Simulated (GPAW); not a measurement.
**A GW chain in GPAW: KBr (Pm-3m)**

How does a plane-wave GW calculation on KBr (Pm-3m) run from the first input to the gap?

Program: GPAW 26.7.0. Level of theory: LDA and many-body steps on it, plane waves. Results are calculated unless marked as measured.

**1. The starting structure**

The structure is cubic, space group Pm-3m (No. 221). The conventional cell has a = 4.043 Å, b = 4.043 Å, c = 4.043 Å, α = 90.00°, β = 90.00°, γ = 90.00°. Nearest to K lie 8 Br at 3.50 Å. Nearest to Br lie 8 K at 3.50 Å. Farther neighbours and most contacts between anions are not listed.

The cell and positions are those that the Materials Project relaxed with its own functionals (PBE, PBE+U or r2SCAN), kept fixed. This is not the form that KBr usually takes at ambient conditions.

**2. Ground state**

This step: GPAW 26.7.0; DFT, LDA, plane waves, PAW.

The ground-state density comes first.

Input file run.py:

```python
import json
import numpy as np
from gpaw.mpi import world
from ase import Atoms
from gpaw import GPAW, PW, FermiDirac

atoms = Atoms(['K', 'Br'],
    cell=[[4.0434990000, 0.0000000000, 0.0000000000],
      [0.0000000000, 4.0434990000, 0.0000000000],
      [0.0000000000, 0.0000000000, 4.0434990000]],
    scaled_positions=[[0.0000000000, 0.0000000000, 0.0000000000],
      [0.5000000000, 0.5000000000, 0.5000000000]],
    pbc=(True, True, True))
calc = GPAW(mode=PW(450),
    xc='LDA',
    kpts={'size': (6, 6, 6), 'gamma': True},
    occupations=FermiDirac(0.001),
    nbands=-7,
    convergence={'density': 1e-6, 'bands': -3},
    maxiter=100,
    txt='gs.txt')
atoms.calc = calc
res = {'energy': atoms.get_potential_energy()}
kpts = calc.get_ibz_k_points()
res['kpts'] = kpts
res['eigenvalues'] = [calc.get_eigenvalues(kpt=k) for k in range(len(kpts))]
res['n_electrons'] = calc.get_number_of_electrons()
calc.write('gs.gpw')

if world.rank == 0:
    with open('result.json', 'w') as f:
        json.dump(res, f, default=lambda x: x.tolist())
```

The run is started by

```sh
$ mpirun -n 4 gpaw python run.py
```

Numbers of over 12 decimals in the logs are rounded to 6 here.

Output:

```text
__  _  _
 | _ |_)|_||  |
 |__||  | ||/\| - 26.7.0

Input parameters:
  mode=PW(ecut=450.000000),
  convergence={'density': 1e-06, 'bands': -3},
  kpts=MonkhorstPack(size=(6, 6, 6), gamma=True),
  maxiter=100,
  nbands=-7,
  occupations=Occupations(name='fermi-dirac', width=0.001, fixmagmom=False),
  xc=XC(name='LDA')
  [... matrices ...]
Diagonalizing LCAO Hamiltonian
Converting LCAO to pw mode
   .---------.
  /|         |
 * |         |
 | |         |
 | |   Br    |
 | .---------.
 |/         /
 K---------*

Atoms  # Å, Bohr magnetons
|   | symbol |        x |        y |        z |    initial magnetic moments |
| 0 |      K | 0.000000 | 0.000000 | 0.000000 | ( 0.0000,  0.0000,  0.0000) |
| 1 |     Br | 2.021749 | 2.021749 | 2.021749 | ( 0.0000,  0.0000,  0.0000) |

Unit cell  # Å
| periodic |        x |        y |        z |  lengths |    angles |
|      yes | 4.043499 | 0.000000 | 0.000000 | 4.043499 | 90.000000 |
|      yes | 0.000000 | 4.043499 | 0.000000 | 4.043499 | 90.000000 |
|      yes | 0.000000 | 0.000000 | 4.043499 | 4.043499 | 90.000000 |

Number of symmetries: 48
Symmetry operations  # r_c * U_cc + t_c -> r_c
|    | kind |            matrix            |
|  0 |  E   |  1, 0, 0,  0, 1, 0,  0, 0, 1 |
|  1 |  σ   |  1, 0, 0,  0, 1, 0,  0, 0,-1 |
|  2 |  σ   |  1, 0, 0,  0, 0, 1,  0, 1, 0 |
|  3 |  C4  |  1, 0, 0,  0, 0, 1,  0,-1, 0 |
|  4 |  C4  |  1, 0, 0,  0, 0,-1,  0, 1, 0 |
|  5 |  σ   |  1, 0, 0,  0, 0,-1,  0,-1, 0 |
|  6 |  σ   |  1, 0, 0,  0,-1, 0,  0, 0, 1 |
|  7 |  C2  |  1, 0, 0,  0,-1, 0,  0, 0,-1 |
|  8 |  σ   |  0, 1, 0,  1, 0, 0,  0, 0, 1 |
|  9 |  C2  |  0, 1, 0,  1, 0, 0,  0, 0,-1 |
| 10 |  C3  |  0, 1, 0,  0, 0, 1,  1, 0, 0 |
| 11 |  S6  |  0, 1, 0,  0, 0, 1, -1, 0, 0 |
| 12 |  S6  |  0, 1, 0,  0, 0,-1,  1, 0, 0 |
| 13 |  C3  |  0, 1, 0,  0, 0,-1, -1, 0, 0 |
| 14 |  C4  |  0, 1, 0, -1, 0, 0,  0, 0, 1 |
| 15 |  S4  |  0, 1, 0, -1, 0, 0,  0, 0,-1 |
| 16 |  C3  |  0, 0, 1,  1, 0, 0,  0, 1, 0 |
| 17 |  S6  |  0, 0, 1,  1, 0, 0,  0,-1, 0 |
| 18 |  σ   |  0, 0, 1,  0, 1, 0,  1, 0, 0 |
| 19 |  C4  |  0, 0, 1,  0, 1, 0, -1, 0, 0 |
| 20 |  C2  |  0, 0, 1,  0,-1, 0,  1, 0, 0 |
| 21 |  S4  |  0, 0, 1,  0,-1, 0, -1, 0, 0 |
| 22 |  S6  |  0, 0, 1, -1, 0, 0,  0, 1, 0 |
| 23 |  C3  |  0, 0, 1, -1, 0, 0,  0,-1, 0 |
| 24 |  S6  |  0, 0,-1,  1, 0, 0,  0, 1, 0 |
| 25 |  C3  |  0, 0,-1,  1, 0, 0,  0,-1, 0 |
| 26 |  C4  |  0, 0,-1,  0, 1, 0,  1, 0, 0 |
| 27 |  σ   |  0, 0,-1,  0, 1, 0, -1, 0, 0 |
| 28 |  S4  |  0, 0,-1,  0,-1, 0,  1, 0, 0 |
| 29 |  C2  |  0, 0,-1,  0,-1, 0, -1, 0, 0 |
| 30 |  C3  |  0, 0,-1, -1, 0, 0,  0, 1, 0 |
| 31 |  S6  |  0, 0,-1, -1, 0, 0,  0,-1, 0 |
| 32 |  C4  |  0,-1, 0,  1, 0, 0,  0, 0, 1 |
| 33 |  S4  |  0,-1, 0,  1, 0, 0,  0, 0,-1 |
| 34 |  S6  |  0,-1, 0,  0, 0, 1,  1, 0, 0 |
| 35 |  C3  |  0,-1, 0,  0, 0, 1, -1, 0, 0 |
| 36 |  C3  |  0,-1, 0,  0, 0,-1,  1, 0, 0 |
| 37 |  S6  |  0,-1, 0,  0, 0,-1, -1, 0, 0 |
| 38 |  σ   |  0,-1, 0, -1, 0, 0,  0, 0, 1 |
| 39 |  C2  |  0,-1, 0, -1, 0, 0,  0, 0,-1 |
| 40 |  σ   | -1, 0, 0,  0, 1, 0,  0, 0, 1 |
| 41 |  C2  | -1, 0, 0,  0, 1, 0,  0, 0,-1 |
| 42 |  C2  | -1, 0, 0,  0, 0, 1,  0, 1, 0 |
| 43 |  S4  | -1, 0, 0,  0, 0, 1,  0,-1, 0 |
| 44 |  S4  | -1, 0, 0,  0, 0,-1,  0, 1, 0 |
| 45 |  C2  | -1, 0, 0,  0, 0,-1,  0,-1, 0 |
| 46 |  C2  | -1, 0, 0,  0,-1, 0,  0, 0, 1 |
| 47 |  i   | -1, 0, 0,  0,-1, 0,  0, 0,-1 |

BZ-sampling:
  Number of BZ points: 216
  Number of IBZ points: 20

  Monkhorst-Pack size: [6, 6, 6]
  Monkhorst-Pack shift: [0.083333, 0.083333, 0.083333]

K-points  # in reciprocal-cell coordinates
|     |                                coordinates |     weight |
|   0 | (  0.00000000,   0.00000000,   0.00000000) | 0.00462963 |
|   1 | (  0.16666667,   0.00000000,   0.00000000) | 0.02777778 |
|   2 | (  0.16666667,   0.16666667,   0.00000000) | 0.05555556 |
|   3 | (  0.16666667,   0.16666667,   0.16666667) | 0.03703704 |
|   4 | (  0.33333333,   0.00000000,   0.00000000) | 0.02777778 |
|   5 | (  0.33333333,   0.16666667,   0.00000000) | 0.11111111 |
|   6 | (  0.33333333,   0.16666667,   0.16666667) | 0.11111111 |
|   7 | (  0.33333333,   0.33333333,   0.00000000) | 0.05555556 |
|   8 | (  0.33333333,   0.33333333,   0.16666667) | 0.11111111 |
|   9 | (  0.33333333,   0.33333333,   0.33333333) | 0.03703704 |
| ... |                                            |            |
|  19 | (  0.50000000,   0.50000000,   0.50000000) | 0.00462963 |

Plane wave coefficients: 1472
Cutoff: 450.000000 eV

Spin-components: 1 (collinear spins)
Bands:           15
Projectors:      10
Spin-degeneracy: 2
Datatype:        complex128

  Storage: CPU
  Wave functions: 6_552_000 bytes (1_638_000 per core)
  Projectors: 9_172_800 bytes (2_293_200 per core)
  [... matrices ...]
Parallelization:
  kpt:    4
  domain: 1
  band:   1

Density:
  Valence electrons: 16.0
  Components: 1
  Grid points: [20 20 20]
  Charge: 0.0  # |e|

Potential:
  Grid points: [20 20 20]

species:
  K:
    name:    Potassium
    Z:       19.0
    valence: 9
    core:    10
    charge:  0.0  # [|e|]
    compensation charges:
      type: gauss
      rc: 0.35  # [Å]
      lmax: 2
    cutoffs:
      filter: 1.91  # [Å]
      core: 1.27  # [Å]
    projectors
    | kind |    occ | energy [eV] | rcut [Å] |
    |   3s |  2.000 |     -35.177 |    1.122 |
    |   4s |  1.000 |      -2.428 |    1.122 |
    |   3p |  6.000 |     -18.839 |    1.106 |
    |    p |        |       8.373 |    1.106 |
    |    d |        |       0.000 |    0.937 |

    Using partial waves for K as LCAO basis

  Br:
    name:    Bromine
    Z:       35.0
    valence: 7
    core:    28
    charge:  0.0  # [|e|]
    compensation charges:
      type: gauss
      rc: 0.35  # [Å]
      lmax: 2
    cutoffs:
      filter: 1.98  # [Å]
      core: 2.38  # [Å]
    projectors
    | kind |    occ | energy [eV] | rcut [Å] |
    |   4s |  2.000 |     -20.306 |    1.111 |
    |   4p |  5.000 |      -8.003 |    1.111 |
    |    s |        |       6.906 |    1.111 |
    |    p |        |      19.208 |    1.111 |
    |    d |        |       0.000 |    1.111 |

    Using partial waves for Br as LCAO basis

Reference energy: -87153.214374  # eV

eigensolver:
  PPCG
  Converge bands: -3
  niter=2

density mixing:
  MSR1-Mixer
  Pratt-step length: 0.05
  Maximum mixing coefficient: 0.75
  Old densities: 10
  SVD Regularization: 0.005
  Good broyden scale: 1.0
  Trust region scale: 1.0
  Backstep threshold: 4.0
  History deletion threshold: 6.0
  Fourier metric: weight=20.0, sigma=0.015

occupation numbers:
  Fermi-Dirac:
    width: 0.0010  # eV

poisson solver:
  ecut: 3600.000000  # eV

xc functional:
  name: None

Initialization done in: 0.760 s

convergence criteria:
- Maximum integral of absolute [dens]ity change: 1e-06 electrons / valence electron
- Maximum [total energy] change in last 3 cyles: 0.0005 eV / valence electron
- Maximum integral of absolute [eigenst]ate change: 4e-08 eV^2 / valence electron
maximum number of iterations: 100

SCF iterations
|iter     |     time |      energy | eigst |  dens |
|iter:   1|  |   -7.066590 | +1.44 |       |
|iter:   2|  |   -7.034653 | +0.55 | -1.35 |
|iter:   3|  |   -6.873084 | -0.00 | -1.39 |
|iter:   4|  |   -6.865449 | -1.28 | -1.72 |
|iter:   5|  |   -6.864836 | -1.70 | -2.13 |
|iter:   6|  |   -6.864842c| -2.93 | -2.81 |
|iter:   7|  |   -6.864843c| -3.91 | -3.60 |
|iter:   8|  |   -6.864843c| -4.69 | -4.10 |
|iter:   9|  |   -6.864843c| -5.44 | -5.61 |
|iter:  10|  |   -6.864843c| -6.06 | -6.01c|
|iter:  11|  |   -6.864843c| -6.73 | -7.62c|
|iter:  12|  |   -6.864843c| -7.25 | -8.26c|
|iter:  13|  |   -6.864843c| -7.84c| -9.41c|

Converged in 13 steps
SCF loop duration: 1.380 s (0.106 s/step)
Energy contributions relative to reference atoms: (reference = -87153.214374)
  [... matrices ...]
Energy contributions:
  Kinetic:           0.556617
  Coulomb:          -0.460005
  Zero:             -0.665883
  External:          0.000000
  Xc:               -6.295573
  Entropy:          -0.000000
  Spinorbit:         0.000000
  ----------------------------
  Free energy:      -6.864843
  Extrapolated:     -6.864843

dipole moment: (-14.691952, -14.691952, -14.691952)  # |e|*Ang

Fermi level: 2.095
Eigenvalues  # (at kpt = [0.000, 0.000, 0.000])
| band index |      eig [eV] | occ [0-2] |
|          0 |       -27.669 |     2.000 |
|          1 |       -12.207 |     2.000 |
|          2 |       -11.320 |     2.000 |
|          3 |       -11.320 |     2.000 |
|          4 |       -11.320 |     2.000 |
|          5 |         0.362 |     2.000 |
|          6 |         0.362 |     2.000 |
|          7 |         0.362 |     2.000 |
|          8 |         4.110 |     0.000 |
|          9 |         6.223 |     0.000 |
|         10 |         6.223 |     0.000 |
|         11 |        10.068 |     0.000 |
|         12 |        10.068 |     0.000 |
|         13 |        10.069 |     0.000 |
|         14 |        12.752 |     0.000 |

Gap: 3.479 eV
Transition (v -> c):
  (s=0, k=16, n=7, [0.50, 0.50, 0.00]) -> (s=0, k=0, n=8, [0.00, 0.00, 0.00])
Direct/indirect transitions are different
Direct gap: 3.748 eV
Transition at: (s=0, k=0, n=7, [0.00, 0.00, 0.00])
# Writing to gs.gpw (mode='')
  [... matrices ...]
```

Run time: 3.6 s. Hardware: 4 MPI ranks of Arm Neoverse V2, shared host; peak memory 0.56 GiB.

Numbers from this step:

| Item | Value |
| --- | --- |
| total energy | -6.865 eV |
| gap | 3.479 eV |
| k of the valence top | 0.5, 0.5, 0 |
| k of the conduction bottom | 0, 0, 0 |
| least direct gap | 3.748 eV |

The gap is indirect, with the least direct gap 0.27 eV higher.

**3. Empty states on the mesh, 4×4×4 mesh, 434 bands**

The sums over transitions need many empty states on a uniform mesh; this step solves for them.

Input file run.py:

```python
import json
import numpy as np
from gpaw.mpi import world
from gpaw import GPAW

calc = GPAW('gs.gpw').fixed_density(kpts={'size': (4, 4, 4), 'gamma': True},
    parallel={'domain': 1, 'band': 1},
    txt='nscf.txt')
calc.diagonalize_full_hamiltonian(nbands=434)
calc.write('full.gpw', mode='all')
res = {}
kpts = calc.get_ibz_k_points()
res['kpts'] = kpts
res['eigenvalues'] = [calc.get_eigenvalues(kpt=k) for k in range(len(kpts))]
res['n_electrons'] = calc.get_number_of_electrons()

if world.rank == 0:
    with open('result.json', 'w') as f:
        json.dump(res, f, default=lambda x: x.tolist())
```

The run is started by

```sh
$ mpirun -n 4 gpaw python run.py
```

Output:

```text
Diagonalizing LCAO Hamiltonian
Converting LCAO to pw mode
convergence criteria:
- Maximum integral of absolute [eigenst]ate change: 4e-08 eV^2 / valence electron
maximum number of iterations: 100

SCF iterations
|iter     |     time |      energy | eigst |  dens |
|iter:   1|  |             | +1.43 |       |
|iter:   2|  |             | +0.57 |       |
|iter:   3|  |             | +0.09 |       |
[...]
|iter:  13|  |             | -6.82 |       |
|iter:  14|  |             | -7.13 |       |
|iter:  15|  |             | -7.42c|       |
SCF steps: 15
  __  _  _
 | _ |_)|_||  |
 |__||  | ||/\| - 26.7.0

Input parameters:
  mode=PW(ecut=450.000000),
  convergence={'density': 1e-06, 'bands': -3},
  gpts=array([20, 20, 20]),
  kpts=MonkhorstPack(size=(4, 4, 4), gamma=True),
  maxiter=100,
  nbands=15,
  occupations=Occupations(name='fermi-dirac', width=0.001, fixmagmom=False),
  parallel={'domain': 1, 'band': 1},
  xc=XC(name='LDA')
Matrix size: 1422x1422
# Writing to full.gpw (mode='all')
  [... matrices ...]

timing:  # [seconds]
  Total: 8.554  # ━━━━━━━━━━━━━━━━━━━━━━━━━━━━━━━━━━━━━━━━━━━━━━━━━━━━━━━━━━━
```

Elapsed: 12 s, on 4 MPI ranks; peak memory 1.3 GiB; 46 s of CPU time.

Numbers from this step:

```yaml
gap: 3.479 eV
k_of_the_valence_top: 0.5, 0.5, 0
k_of_the_conduction_bottom: 0, 0, 0
least_direct_gap: 3.748 eV
k_points_computed: 10
lowest_point_of_the_top_converged_band_above_the_valence_top: 189.5880 eV
```

On this mesh the gap is 3.479 eV.

**4. Screening and self-energy, 4×4×4 mesh, 197 bands, screening to 120 eV**

G0W0 replaces the xc potential by the self-energy, built once from these orbitals. Only a window of levels is corrected, while the sums run over the empty bands that the input names.

This step: G0W0 on LDA, plane waves, PAW.

Input file run.py:

```python
import json
import numpy as np
from gpaw.mpi import world
from gpaw.response.g0w0 import G0W0

gw = G0W0('full.gpw',
    filename='gw',
    kpts=[0, 7],
    bands=(6, 10),
    ecut=120,
    nbands=197,
    integrate_gamma='WS',
    ppa=True)
gw.calculate()
res = {mode: {k: v for k, v in r.items() if k != 'sigma_eskwn'}
       for mode, r in gw.all_results.items()}

if world.rank == 0:
    with open('result.json', 'w') as f:
        json.dump(res, f, default=lambda x: x.tolist())
```

The run is started by

```sh
$ mpirun -n 4 gpaw python run.py
```

Output:

```text
Using integrator: PointIntegrator
FrequencyGridDescriptor(from 0.000+0.000j to 0.000+27.211j eV, 2 points)
Nonperiodic BCs:  [False False False]
Using integrator: PointIntegrator
FrequencyGridDescriptor(from 0.000+0.000j to 0.000+27.211j eV, 2 points)
Nonperiodic BCs:  [False False False]
  ___  _ _ _
 |   || | | |
 | | || | | |
 |__ ||_____|
 |___|

BZ k-points: Symmetries present (total): 48

  [... matrices ...]
64 k-points: 4 x 4 x 4 Monkhorst-Pack grid + [1/8,1/8,1/8]
10 k-points in the irreducible part of the Brillouin zone
       k-points in crystal coordinates                weights
   0:     0.00000000    0.00000000    0.00000000          1/64
   1:     0.25000000    0.00000000    0.00000000          6/64
   2:     0.25000000    0.25000000    0.00000000         12/64
   3:     0.25000000    0.25000000    0.25000000          8/64
   4:     0.50000000    0.00000000    0.00000000          3/64
   5:     0.50000000    0.25000000    0.00000000         12/64
   6:     0.50000000    0.25000000    0.25000000         12/64
   7:     0.50000000    0.50000000    0.00000000          3/64
   8:     0.50000000    0.50000000    0.25000000          6/64
   9:     0.50000000    0.50000000    0.50000000          1/64

Distributing spins, k-points and bands (1 x 2 x 4) over 4 processes
Number of blocks: 1

Quasi particle states:
k-points (IBZ indices): [0, 7]
Band range: (6, 10)
  [... matrices ...]
Computational parameters:
Plane wave cut-off: 120 eV
Number of bands: 197
Coulomb cutoff: None
Broadening: 0.1 eV

fxc modes: GW
Kernel: RPA
Using Godby-Needs plasmon-pole approximation:
  Fitting energy: i*E0, E0 = 1.000 Hartree
Summing all q:

Calculating screened Coulomb potential
No Coulomb truncation
FrequencyGridDescriptor(from 0.000+0.000j to 0.000+27.211j eV, 2 points)
Removing empty qpoint cache files...

Calculating chi0 body with:
    Ground state adapter containing:
    Number of spins: 1
    Number of kpoints: 64
    Number of irreducible kpoints: 10
    Number of completely occupied states: 8
    Number of partially occupied states: 8
    Occupied states memory: 0.9765625 M / cpu

    Linear response parametrization:
    q_c: [0.0, 0.0, 0.0]
    Number of frequency points: 2
    Planewave cutoff: 120.0
    Number of bands: 197
    Number of planewaves: 203
    Broadening (eta): 1e-06
    comm.size: 4
    kncomm.size: 4
    blockcomm.size: 1

    Memory estimate of potentially large arrays:
        chi0_wGG: 1.257599 M / cpu
Integrating chi0 body.

Symmetries of q_c:
    Direct symmetries (Uq -> q): 48
    Indirect symmetries (TUq -> q): 0
In total 48 allowed symmetries.

  [... matrices ...]
10 groups of equivalent kpoints. 84.375% reduction.

Integral kind: response function
Integrating chi0 head and wings.

Symmetries of q_c:
    Direct symmetries (Uq -> q): 48
    Indirect symmetries (TUq -> q): 0
In total 48 allowed symmetries.

  [... matrices ...]
10 groups of equivalent kpoints. 84.375% reduction.

Integral kind: response function wings

Calculating chi0 body with:
    Ground state adapter containing:
    Number of spins: 1
    Number of kpoints: 64
    Number of irreducible kpoints: 10
    Number of completely occupied states: 8
    Number of partially occupied states: 8
    Occupied states memory: 0.9765625 M / cpu

    Linear response parametrization:
[... the further q-points ...]

Results:
f:      Occupation numbers
eps:     KS-eigenvalues [eV]
vxc:     KS vxc [eV]
exx:     Exact exchange [eV]
sigma:   Self-energies [eV]
dsigma:  Self-energy derivatives
Z:       Renormalization factors
qp:      QP-energies [eV]

k-point 0 (0): (0.000, 0.000, 0.000)                GW
band       f     eps     vxc     exx   sigma  dsigma       Z      qp
                                                                   GW
   6   1.000   0.362 -15.832 -19.366   1.739  -0.229   0.813  -1.097
   7   1.000   0.362 -15.832 -19.366   1.739  -0.229   0.813  -1.097
   8   0.000   4.110  -9.417  -5.070  -3.098  -0.162   0.860   5.184
   9   0.000   6.223  -8.797  -3.883  -3.222  -0.163   0.860   7.677

k-point 1 (7): (0.500, 0.500, 0.000)                GW
band       f     eps     vxc     exx   sigma  dsigma       Z      qp
                                                                   GW
   6   1.000  -0.791 -14.390 -18.337   1.931  -0.238   0.807  -2.418
   7   1.000   0.631 -16.205 -19.663   1.710  -0.229   0.814  -0.791
   8   0.000   5.545  -8.463  -3.866  -3.186  -0.161   0.861   6.760
   9   0.000   6.868 -10.029  -4.860  -3.294  -0.168   0.856   8.474
```

Elapsed: 39 s, on 4 MPI ranks; peak memory 1.2 GiB; 2.6 min of CPU time.

Numbers from this step:

```
G0W0 gap on the points computed              : 5.975 eV
least direct G0W0 gap on the computed points : 6.282 eV
Z at the valence top                         : 0.8140
Z at the conduction bottom                   : 0.8602
starting gap on the mesh                     : 3.479 eV
k of the valence top                         : 0.5, 0.5, 0
k of the conduction bottom                   : 0, 0, 0
```

The gap on the mesh goes from 3.48 eV to 5.98 eV, a correction of +2.50 eV.

Limits: finite bands, cutoff and mesh; no spin-orbit coupling; coarse k mesh. v1 is the top filled band, c1 the lowest empty one. Levels before and after the correction, in eV, zero at the valence-band top of each column:

|  | conduction bottom | valence top |
| --- | --- | --- |
| Kohn-Sham | 3.48 | 0.00 |
| G0W0 | 5.98 | 0.00 |

```
                    level  energy (eV)
Kohn-Sham         Γ v2-v1       -0.269
Kohn-Sham            Γ c1        3.479
Kohn-Sham            Γ c2        5.591
Kohn-Sham  (0.5 0.5 0) v2       -1.422
Kohn-Sham  (0.5 0.5 0) v1        0.000
Kohn-Sham  (0.5 0.5 0) c1        4.914
Kohn-Sham  (0.5 0.5 0) c2        6.237
     G0W0         Γ v2-v1       -0.306
     G0W0            Γ c1        5.975
     G0W0            Γ c2        8.468
     G0W0  (0.5 0.5 0) v2       -1.627
     G0W0  (0.5 0.5 0) v1        0.000
     G0W0  (0.5 0.5 0) c1        7.551
     G0W0  (0.5 0.5 0) c2        9.265
```

**5. Where the time went**

Times are wall times on 4 MPI ranks of Arm Neoverse V2, shared host, good to a factor of about two.

| step | time | share | memory (GiB) |
| --- | --- | --- | --- |
| ground state | 3.6 s | 7 % | 0.56 |
| empty states on the mesh | 12 s | 21 % | 1.3 |
| screening and self-energy | 39 s | 72 % | 1.2 |

**6. Summary of results**

```yaml
lda_gap: 3.48 eV, indirect
g0w0_gap_on_the_mesh: 5.98 eV
gw_settings: 4×4×4 mesh, 197 bands, screening to 120 eV, Godby-Needs plasmon pole
known_limits: not at the basis limit; no spin-orbit coupling; coarse k mesh
```

G0W0 moves the gap on the mesh from 3.48 eV to 5.98 eV (+2.50 eV), with Z of 0.81 and 0.86 at the edges. Only 2 of the mesh's irreducible points were corrected, so a valley elsewhere could overtake. The dearest step here is «screening and self-energy». Bands and cutoff are finite, so the gap is not at the basis limit. The miss can reach some tenths of an eV and take either sign; the mesh is an error of its own. These stock PAW sets were not made for GW; the filled d or f shell of Br lies in the frozen core, which bears on start and correction. In the G0W0 run levels were corrected at 2 k points alone, so a gap called «on the mesh» is the least over those, and an edge elsewhere would be missed. The 4×4×4 mesh is coarse for this cell, which bears on the long-range parts of exchange and screening. The many-body steps are scalar-relativistic: spin-orbit coupling is not in them.

[Paths, hosts, dates, memory and timing lines, banners, echoed tables and standing remarks are left out of the program output.]

[Logs are printed without paths, hosts, clocks, repeated set-up lines and the standing remarks that a program may print on its own settings, such as how far it seeks lower states.]

[Runs of the session that timed out or met a known fault of the program may be left out.]

[Hosts, paths, dates, database ids (printed as entryN), source tags and the programs' standing remarks are cut or masked in the printed files.]
